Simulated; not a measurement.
## Pa: which magnetic order is lowest

A self-consistent run ends on one state, which hangs on the start. Several orders of Pa are therefore started and their energies compared.

Main program and level: unnamed code; LDA with U = 2 eV on Pa f; plane-wave spin-polarised DFT, collinear, default PAW files, self-consistent single point.

## 1. Starting point

It takes space group I4/mmm (No. 139, tetragonal). The conventional cell has a = 3.925 Å, b = 3.925 Å, c = 3.238 Å, α = 90.00°, β = 90.00°, γ = 90.00°. Nearest to Pa lie 10 Pa at 3.21 to 3.24 Å.

## 2. Run 1 (ferro +)

The first start has every moment pointing the same way.

Contents of input.yaml:

```yaml
crystal:
  lattice:
    - [-1.9625, 1.9625, 1.619]
    - [1.9625, -1.9625, 1.619]
    - [1.9625, 1.9625, -1.619]
  atoms:
    - { symbol: Pa, position: [0.0, 0.0, 0.0], spin: 1.0 }
magnetization:
  spin_polarized: true
kpoints:
  mp_grid: { grid: [14, 14, 14] }
hamiltonian:
  xc: lda
  hubbard:
    sites: [{ species: Pa, l: f, u_eff: 2.0 }]
    projectors: ortho-atomic
scf:
  occupations: { method: fermi_dirac, width: 0.1 }
checkpoint:
  write: ground.run
  compress: false
  write_wavefunctions: false
  write_every: 100000
```

Launch:

```sh
dft run input.yaml --threads 4 --pin off --max-ram 8192MiB --backend cpu --events-out ev --progress --plain --runs-dir out
```

Numbers of over 12 decimals in the logs are rounded to 6 here.

Output:

```text
band count auto-derived: 16, from the close of a first SCF at 11 (N_el = 13.0; filled up to band 7; 11 by the electrons, moments and atoms)
Engine: dft, x86_64-unknown-linux-gnu
Pseudopotentials: kind: paw
Pseudopotential: Pa, paw, valence charge 13, recommended cutoff 420 eV (normal), Pa.paw
Functional definition: SPW92
  exchange = slater_x
  correlation = pw_c
Crystal: 1 atoms, lattice volume = 24.942 Å³
Basis set: ecut = 420 eV, 513 PW (Γ)
Bands: 11, of which v1, the nominal top of the filled ones, is band 7 counted from 1 (6 counted from 0)
Symmetry: 16 space group operations
Space group: I4/mmm (ITA 139), of the structure as read, at distance tolerance 2.9e-5 Å
Magnetic group: BNS 139.531 (UNI 1191), of the structure as read, at distance tolerance 2.9e-5 Å
k-points: 244 of 2744
Non-local potential: Pa, projectors of the file, l = 0: 3, l = 1: 2, l = 2: 2, l = 3: 3
PAW form: soft (Blöchl's): semilocal exchange-correlation on the pseudo side does not see the compensation charge
PAW frozen core: Pa, regenerated for the run's functional, and the local potential with it (the file was generated under x = pbe(κ = 0.804, μ = 0.219515), c = pbe(β = 0.066725))
PAW one-centre angular grid: Pa, 590 points (default); XC on 64 Gauss nodes
Initial density: superposition of atomic densities (chi_scale 0.1, normalization cell)
Starting moments: Σ|m| = 1 μB on 1 of 1 site
Initial wavefunctions: pseudopotential atomic-orbital guess
Functional: x = slater, c = lda
SCF iter   1: F=—  HF=-13278.167470 eV  |F-HF|=—  |Δ(HF+E_count)|=         —  Δρ=5.75e-2 (↑5.75e-2 ↓3.70e-2)  dr2=2.32e0  dr2_m=8.89e-2  M=0.342 μB ∫|m|=0.342 μB  β_m=0.30  ethr=3.10e-3  ⟨swp⟩=5.0  Hψ=27677  notcnv=0
preconditioner: auto → none  [metal: Δε(μ)=0.003 eV  Ē_g=12.791 eV  σ=0.100 eV  W_gap=0.01  n_scr=4 (ndim 8)  ℏωp=24.7 eV  f_vac=0.000  D(μ)=1.42/eV (n_scr^D=16)  sad-step TF]
SCF iter   2: F=—  HF=-13277.815079 eV  |F-HF|=—  |Δ(HF+E_count)|=   3.52e-1  Δρ=3.92e-2 (↑3.92e-2 ↓2.49e-2)  dr2=1.05e0  dr2_m=4.76e-2  M=0.300 μB ∫|m|=0.300 μB  β_m=0.30  ethr=3.10e-3  ⟨swp⟩=3.0  Hψ=13669  notcnv=0
SCF iter   3: F=—  HF=-13277.473987 eV  |F-HF|=—  |Δ(HF+E_count)|=   3.41e-1  Δρ=1.13e-2 (↑1.10e-2 ↓1.13e-2)  dr2=4.55e-2  dr2_m=1.56e-2  M=0.344 μB ∫|m|=0.344 μB  β_m=0.30  ethr=3.10e-3  ⟨swp⟩=3.9  Hψ=13515  notcnv=0
SCF iter   4: F=—  HF=-13277.509001 eV  |F-HF|=—  |Δ(HF+E_count)|=   3.50e-2  Δρ=8.33e-3 (↑8.33e-3 ↓7.70e-3)  dr2=3.81e-3  dr2_m=1.30e-2  M=0.274 μB ∫|m|=0.274 μB  β_m=0.30  ethr=3.50e-4  ⟨swp⟩=3.1  Hψ=12182  notcnv=0
SCF iter   5: F=—  HF=-13277.532897 eV  |F-HF|=—  |Δ(HF+E_count)|=   2.39e-2  Δρ=6.77e-3 (↑5.88e-3 ↓6.77e-3)  dr2=1.48e-3  dr2_m=8.82e-3  M=0.238 μB ∫|m|=0.238 μB  β_m=0.30  ethr=2.93e-5  ⟨swp⟩=2.3  Hψ=11048  notcnv=0
SCF iter   6: F=—  HF=-13277.540236 eV  |F-HF|=—  |Δ(HF+E_count)|=   7.34e-3  Δρ=5.84e-3 (↑5.84e-3 ↓5.48e-3)  dr2=1.45e-4  dr2_m=7.27e-3  M=0.196 μB ∫|m|=0.196 μB  β_m=0.30  ethr=1.14e-5  ⟨swp⟩=2.7  Hψ=9820  notcnv=0
SCF iter   7: F=—  HF=-13277.545276 eV  |F-HF|=—  |Δ(HF+E_count)|=   5.04e-3  Δρ=4.93e-3 (↑4.93e-3 ↓4.93e-3)  dr2=1.49e-5  dr2_m=5.54e-3  M=0.166 μB ∫|m|=0.166 μB  β_m=0.30  ethr=1.12e-6  ⟨swp⟩=2.5  Hψ=8344  notcnv=0
SCF iter   8: F=—  HF=-13277.548687 eV  |F-HF|=—  |Δ(HF+E_count)|=   3.41e-3  Δρ=4.47e-3 (↑4.47e-3 ↓4.21e-3)  dr2=4.33e-5  dr2_m=4.30e-3  M=0.139 μB ∫|m|=0.139 μB  β_m=0.30  ethr=1.15e-7  ⟨swp⟩=2.0  Hψ=9315  notcnv=0
SCF iter   9: F=—  HF=-13277.550961 eV  |F-HF|=—  |Δ(HF+E_count)|=   2.27e-3  Δρ=3.79e-3 (↑3.75e-3 ↓3.79e-3)  dr2=2.81e-6  dr2_m=3.24e-3  M=0.117 μB ∫|m|=0.117 μB  β_m=0.30  ethr=1.15e-7  ⟨swp⟩=2.1  Hψ=9179  notcnv=0
Mixer restart at iter 9: flushing history
spin-set hold released at iteration 9 (site moments contracting): the magnetisation degrees of freedom join the quasi-Newton model from the next iteration; the mixer history was flushed
[...]
SCF 1, on 11 bands, converged in 15 iterations: F = -13277.555957 eV; the run's SCF on all bands comes behind
  greatest PAW one-centre occupation: 0.987 electrons in one spin orbital (limit 2), on the Pa atom at site 0 (counted from 0), in its partial waves of l = 0
The result of the SCF on 11 bands, without forces or a stress, told ahead of the SCF on all bands, whose result is the run's:
SCF converged after 15 iterations
Magnetization: 0.0001 μB (6.5001 up, 6.4999 down)
Absolute magnetization: 0.0001 μB (∫|ρ↑−ρ↓|, with the PAW one-centre terms)
Spin contamination: 0.0000 ħ² per cell (⟨S²⟩ above its minimum at these occupations)
Per-site moments (μB) at R_I (Å): [(0.00010912, 1.325401)]
Free energy (F): -13277.555957 eV
Harris-Foulkes:  -13277.555957 eV  (|F-HF|=2.66e-9)
Internal energy: -13277.493641 eV  (E = F + TS)
E sigma→0 (E₀):  -13277.524799 eV
Entropy (-TS):   -0.062316 eV (-62.316 meV/atom)
Fermi energy:    20.120854 eV
--- Per-component energies (eV) ---
  E_band       = 57.394636
  E_kinetic    = 252.085580
  E_local      = -283.210047  (includes V_loc(G=0)·N_el)
  E_nonlocal   = 188.672499
  E_hartree    = 90.926409
  E_xc         = -237.046048
  E_vxc        = -182.817246  (∫ρ·V_xc dr)
  E_hubbard    = 1.194543  (on-site DFT+U / exact-exchange correction)
  E_vhub       = 1.026056  (the Hubbard potential's part of the band-sum identity)
  E_paw        = -12089.287397  (= ΣΔE_a)
  E_vpaw       = -100.215170  (= ΣTr[D̂ρ^β])
  E_aug_tail   = 0.000004  (compensation charges beyond the density's cutoff)
  E_ewald      = -1201.101381
  E_core_change = 0.272197  (= ΣΔE_core)
  E_smearing   = -0.062316  (= −TS)
  E_closure    = 0.000000  (closes the sum)
  Σ components = -13277.555957   (vs F -13277.555957, Δ=0.00e0)
--- Band table (eV; the first three rows and the last of 488) ---
  k-point 0 ↑: bands = [... 3 lower, 3.4469, 15.1795, 19.6547, 19.8334, 19.8334, 20.8809, 22.0723, 22.0723]
  k-point 1 ↑: bands = [... 3 lower, 3.4037, 15.4709, 19.4687, 19.8232, 20.0875, 20.8832, 22.0425, 22.0669]
  k-point 2 ↑: bands = [... 3 lower, 3.2850, 16.1490, 19.3653, 19.7970, 20.4623, 20.8902, 22.0130, 22.0546]
  k-point 243 ↓: bands = [... 3 lower, 1.7966, 15.8598, 16.5236, 20.8078, 21.3342, 21.3342, 21.6919, 22.3267]
WARN, of that result alone: the starting moments were not kept: the SCF closed with an absolute magnetisation of 1.4e-4 μB, where they sum to 1 μB in size (1 site). That is at most 0.1 of that sum. Measured as dr2_m measures the in/out step, that magnetisation stands 5.7e-9 eV from none, at or under the dr2_threshold of 1.0e-7 eV: it is no larger than a step whose dr2_m would equal this threshold. The system may hold [...]
Bands: 16, of which v1, the nominal top of the filled ones, is band 7 counted from 1 (6 counted from 0)
Initial density: handed on by an earlier stage of this run
Starting moments: Σ|m| = 1 μB on 1 of 1 site; this step starts from the density that it was given
[...]
SCF iter   1: F=—  HF=-13277.555957 eV  |F-HF|=—  |Δ(HF+E_count)|=         —  Δρ=7.32e-6 (↑7.32e-6 ↓3.92e-6)  dr2=8.26e-9  dr2_m=5.25e-9  M=0.000 μB ∫|m|=0.000 μB  β_m=0.30  ethr=1.35e-8  ⟨swp⟩=3.4  Hψ=65197  notcnv=0
preconditioner: auto → none  [metal: Δε(μ)=0.007 eV  Ē_g=13.728 eV  σ=0.100 eV  W_gap=0.02  n_scr=4 (ndim 8)  ℏωp=24.7 eV  f_vac=0.000  D(μ)=1.84/eV (n_scr^D=16)]
iter 2 did not close the SCF: its close was put off for a magnetic moment that had not settled (scf_convergence_deferred on its scf_iter line)
SCF iter   2: F=-13277.555957 eV  HF=-13277.555957 eV  |F-HF|=4.15e-9  |Δ(HF+E_count)|=  4.09e-10  Δρ=5.22e-6 (↑5.22e-6 ↓3.54e-6)  dr2=2.07e-9  dr2_m=3.69e-9  M=0.000 μB ∫|m|=0.000 μB  β_m=0.63  ethr=6.35e-11  ⟨swp⟩=4.3  Hψ=22498  notcnv=0
iter 3 did not close the SCF: its close was put off for a magnetic moment that had not settled (scf_convergence_deferred on its scf_iter line)
SCF iter   3: F=-13277.555957 eV  HF=-13277.555957 eV  |F-HF|=6.28e-10  |Δ(HF+E_count)|=   6.85e-9  Δρ=2.07e-6 (↑1.95e-6 ↓2.07e-6)  dr2=1.21e-10  dr2_m=8.92e-10  M=0.000 μB ∫|m|=0.000 μB  β_m=0.81  ethr=1.59e-11  ⟨swp⟩=1.0  Hψ=19849  notcnv=0
iter 4 did not close the SCF: its close was put off for a magnetic moment that had not settled (scf_convergence_deferred on its scf_iter line)
SCF iter   4: F=-13277.555957 eV  HF=-13277.555957 eV  |F-HF|=3.75e-10  |Δ(HF+E_count)|=   1.33e-9  Δρ=1.18e-6 (↑1.18e-6 ↓3.81e-7)  dr2=5.24e-10  dr2_m=7.85e-11  M=0.000 μB ∫|m|=0.000 μB  β_m=0.78  ethr=1.00e-12  ⟨swp⟩=1.0  Hψ=21497  notcnv=0
iter 5 did not close the SCF: its close was put off for a magnetic moment that had not settled (scf_convergence_deferred on its scf_iter line)
SCF iter   5: F=-13277.555957 eV  HF=-13277.555957 eV  |F-HF|=1.78e-10  |Δ(HF+E_count)|=  2.91e-11  Δρ=6.88e-7 (↑3.02e-7 ↓6.88e-7)  dr2=2.41e-10  dr2_m=1.72e-11  M=0.000 μB ∫|m|=0.000 μB  β_m=0.69  ethr=1.00e-12  ⟨swp⟩=1.0  Hψ=21503  notcnv=0
SCF iter   6: F=-13277.555957 eV  HF=-13277.555957 eV  |F-HF|=3.27e-11  |Δ(HF+E_count)|=  4.55e-11  Δρ=3.01e-7 (↑1.15e-7 ↓3.01e-7)  dr2=3.73e-11  dr2_m=4.33e-12  M=0.000 μB ∫|m|=0.000 μB  ethr=1.00e-12  ⟨swp⟩=1.0  Hψ=19802  notcnv=0
SCF 2 converged in 6 iterations: F = -13277.555957 eV  dr2 = 3.73e-11
WARN: the starting moments were not kept: the SCF closed with an absolute magnetisation of 2.1e-6 μB, where they sum to 1 μB in size (1 site). That is at most 0.1 of that sum. Measured as dr2_m measures the in/out step, that magnetisation stands 1.4e-12 eV from none, at or under the dr2_threshold of 1.0e-7 eV: it is no larger than a step whose dr2_m would equal this threshold. The system may hold no moment; this SCF  [...]
SCF converged after 21 iterations (15 of them on 11 bands)
Magnetization: 0.0000 μB (6.5000 up, 6.5000 down)
Absolute magnetization: 0.0000 μB (∫|ρ↑−ρ↓|, with the PAW one-centre terms)
Spin contamination: 0.0000 ħ² per cell (⟨S²⟩ above its minimum at these occupations)
Per-site moments (μB) at R_I (Å): [(1.7198239971931796e-6, 1.325401)]
Free energy (F): -13277.555957 eV
Harris-Foulkes:  -13277.555957 eV  (|F-HF|=3.27e-11)
Internal energy: -13277.493639 eV  (E = F + TS)
E sigma→0 (E₀):  -13277.524798 eV
Entropy (-TS):   -0.062317 eV (-62.317 meV/atom)
Fermi energy:    20.120840 eV
--- Per-component energies (eV) ---
  E_band       = 57.394632
  E_kinetic    = 252.085592
  E_local      = -283.210411  (includes V_loc(G=0)·N_el)
  E_nonlocal   = 188.672843
  E_hartree    = 90.926545
  E_xc         = -237.046008
  E_vxc        = -182.817191  (∫ρ·V_xc dr)
  E_hubbard    = 1.194550  (on-site DFT+U / exact-exchange correction)
  E_vhub       = 1.026060  (the Hubbard potential's part of the band-sum identity)
  E_paw        = -12089.287569  (= ΣΔE_a)
  E_vpaw       = -100.215240  (= ΣTr[D̂ρ^β])
  E_aug_tail   = 0.000004  (compensation charges beyond the density's cutoff)
  E_ewald      = -1201.101381
  E_core_change = 0.272197  (= ΣΔE_core)
  E_smearing   = -0.062317  (= −TS)
  E_closure    = 0.000000  (closes the sum)
  Σ components = -13277.555957   (vs F -13277.555957, Δ=0.00e0)
--- Band table (eV; the first three rows and the last of 488) ---
  k-point 0 ↑: bands = [... 3 lower, 3.4470, 15.1796, 19.6548, 19.8335, 19.8335, 20.8809, 22.0724, 22.0724, ... 5 higher]
  k-point 1 ↑: bands = [... 3 lower, 3.4038, 15.4709, 19.4687, 19.8232, 20.0875, 20.8833, 22.0425, 22.0669, ... 5 higher]
  k-point 2 ↑: bands = [... 3 lower, 3.2851, 16.1490, 19.3654, 19.7971, 20.4624, 20.8903, 22.0130, 22.0547, ... 5 higher]
  k-point 243 ↓: bands = [... 3 lower, 1.7966, 15.8597, 16.5237, 20.8076, 21.3341, 21.3341, 21.6919, 22.3266, ... 5 higher]
Occupation matrices written to <dir>
```

Wall time 5.3 s (4 threads of Intel Xeon 6975P-C (Granite Rapids), shared host); peak memory 0.55 GiB; 18 s of CPU time.

The column dr2 measures how far the density is from self-consistency, as an energy; F and HF (Harris–Foulkes) agree once it is small.

The site moment vanishes on all atoms.

The run ends non-magnetic by the rule used here (no moment over 0.15 μB; the largest is 0.000).

(Continued in part 2 of 2.)

[Logs and program files are shortened in this print: banners, set-up blocks, solver, clock and traceback lines can be left out without a mark of their own.]

[Logs are printed without paths, hosts, clocks, repeated set-up lines and the standing remarks that a program may print on its own settings, such as how far it seeks lower states.]

[Hosts, paths, dates, database ids (printed as entryN), source tags and the programs' standing remarks are cut or masked in the printed files.]

[Where a cell is said to come from a database of computed structures, the database is the Materials Project.]
